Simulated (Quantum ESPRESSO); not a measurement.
# BP: electronic free energy of the static lattice less the lowest against volume, fitted and tested on a withheld row

System: BP, 1 B and 1 P in the cell, space group F-43m. From the study “BP (F-43m): how pressure shifts the optical phonon”.

Method: DFT LDA, scalar-relativistic, plane waves, PseudoDojo norm-conserving pseudopotentials (Quantum ESPRESSO 7.5). Settings shared by all rows: cutoff 84 Ry, 12×12×12 k-mesh, fixed occupations, SCF threshold 1.00e-12 Ry.

Each row is one run; the cell is scaled evenly and the fractional positions agree within 0.0002.

Computed values, one withheld (times on 4 MPI ranks of Arm Neoverse V1, shared host):

| volume (Å³/atom) | electronic free energy of the static lattice less the lowest (meV/atom) | time |
| --- | --- | --- |
| 10.615 | 24.44 | 6.3 s |
| 10.954 | 5.82 | 6 s |
| 11.293 | 0.00 | 5.5 s |
| 11.632 | ? | 6.1 s |
| 11.971 | 20.20 | 5.7 s |

Q: Choose a law, fit it, and give the withheld electronic free energy of the static lattice less the lowest (volume = 11.632 Å³/atom).

**Law.** Energy against volume follows the Birch–Murnaghan form, which is a polynomial in the Eulerian strain: second order (which fixes B′ at 4), a parabola in t = (V/11.293)^(−2/3) − 1. In symbols, E = c0 + c1 t + c2 t², with electronic free energy of the static lattice less the lowest in meV/atom.

**Fit.** Least squares on 4 rows gives c0 = 0.022146, c1 = -2.4906 and c2 = 13815.

```csv
volume (Å³/atom),t,computed,fit,computed − fit
10.615,0.04214,24.44,24.450,-0.010
10.954,0.020527,5.82,5.792,0.028
11.293,0,0.00,0.022,-0.022
11.971,-0.038124,20.20,20.196,0.004
```

The slope vanishes at t = 9.01e-5, so the minimum lies at V = 11.293 × (1 + t)^(−3/2) = 11.29 Å³/atom. There B = V d²E/dV² = (4/9)(1 + t)² (d²E/dt²) / V = 174 GPa.

**Prediction.** At volume = 11.632 Å³/atom, t = -0.019525, so the law predicts 5.337 meV/atom. The computed value is 5.29 meV/atom, 0.047 below the prediction. The row lies between fitted rows, so this is an interpolation.

[Host names and launcher messages were left out of these logs when they were recorded.]

[Logs are printed without paths, hosts, clocks, repeated set-up lines and the standing remarks that a program may print on its own settings, such as how far it seeks lower states.]

[Hosts, paths, dates, database ids (printed as entryN), source tags and the programs' standing remarks are cut or masked in the printed files.]
